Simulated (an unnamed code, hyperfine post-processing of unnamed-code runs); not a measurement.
# K2NaCrF6: working out a paramagnetic 23Na shift

A spin-polarised calculation (DFT, PBEsol+U, plane-wave PAW, default files (PAW set soft_2), collinear spin, scalar-relativistic; the unnamed code) with all Cr moments parallel (S = 1.5 each) puts a spin density ρ↑ − ρ↓ of -0.04426 e/Å³, counted along the moments, at one Na nucleus (6 Cr through links of 180° (6)). Take g = 2, spin-only moments and Θ = 0 K (a pure Curie law); γ/2π of 23Na is 11.2688 MHz/T.

**Task.** Find the contact field, the hyperfine constant and the contact shift at 340 K and 270 K, supposing that the crystal is a paramagnet with these local moments at both.

1. A spin density ρ_s carries a moment density μB ρ_s, and the contact field is B_c = (2μ₀/3) μB ρ_s. For 1 e/Å³ that is 7.769 T, so B_c = -0.3439 T.

2. With H = A S·I summed over the ions, A = γB_c/(2πS) = 11.2688 × −0.3439 / 1.5 = -2.58 MHz.

3. In a field B0 the paramagnet reaches only a fraction of saturation, M/M_sat = g μB (S + 1) B0 / [3 k_B (T − Θ)]. At 340 K this is 3.2927e-03 per tesla, or 2.32 % at 7.05 T.

4. The shift is that fraction of B_c over B0, so B0 drops out: δ = -0.3439 × 3.2927e-03 × 10⁶ = -1130 ppm at 340 K.

5. At 270 K it scales by (340 − Θ)/(270 − Θ) = 1.259, to -1430 ppm.

6. The sign says that the spin at the nucleus is opposite to the Cr moments, as where spin polarisation outweighs delocalisation. Over this level and the 2 others of the session's ladder with the same moment and an open gap (any hybrids aside), the field runs from -0.371 to -0.323 T. Orbital and pseudocontact parts are not included.

Cost of the run (unnamed code, SCF and fields at the nuclei, PBEsol+U, spin-polarised, K2NaCrF6, 20 atoms, k-mesh 5×5×5, cutoff 420 eV): 28 s of wall time on 4 threads of Arm Neoverse V2, shared host.

[Hosts, paths, dates, database ids (printed as entryN), source tags and the programs' standing remarks are cut or masked in the printed files.]
